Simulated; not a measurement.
Entries from a set of simulations; values are calculated unless marked as measured.

## Se (trigonal (grey) selenium) as a reference phase

Symmetry: P3_121, No. 152, trigonal system. Conventional cell: a = 4.036 Å, b = 4.036 Å, c = 5.123 Å, α = 90.00°, β = 90.00°, γ = 120.00°. Se has 2 Se at 2.44 Å nearest.

```
Se
1.0
     4.03633    0.00000    0.00000
    -2.01817    3.49557    0.00000
     0.00000    0.00000    5.12330
Se
3
Direct
  0.24876 0.00000 0.33333
  0.00000 0.24876 0.66667
  0.75124 0.75124 0.00000
```

```
method                           : plane-wave PAW DFT, PBEsol; relaxation of a reference phase for chemical potentials; PAW set soft_1
program                          : unnamed code
settings                         : cutoff 420 eV, 7×7×6 k-mesh, smearing width 0.01 eV, PAW set soft 1
cost                             : 1 run, 34 s in all on 2 threads of Arm Neoverse V2, shared host (the runs of this entry)
volume per atom, start and end   : 27.26 and 24.10 Å³
cell vectors at the end, lengths : 4.036, 4.036, 5.123 Å
```

The cell shrank by 11.6 % in volume. First to last step the energy falls by 0.072 eV, across changes of basis; the largest move, 0.09 Å, is that of Se1 and 2 other atoms alike.

[Logs are printed without paths, hosts, clocks, repeated set-up lines and the standing remarks that a program may print on its own settings, such as how far it seeks lower states.]

[Hosts, paths, dates, database ids (printed as entryN), source tags and the programs' standing remarks are cut or masked in the printed files.]
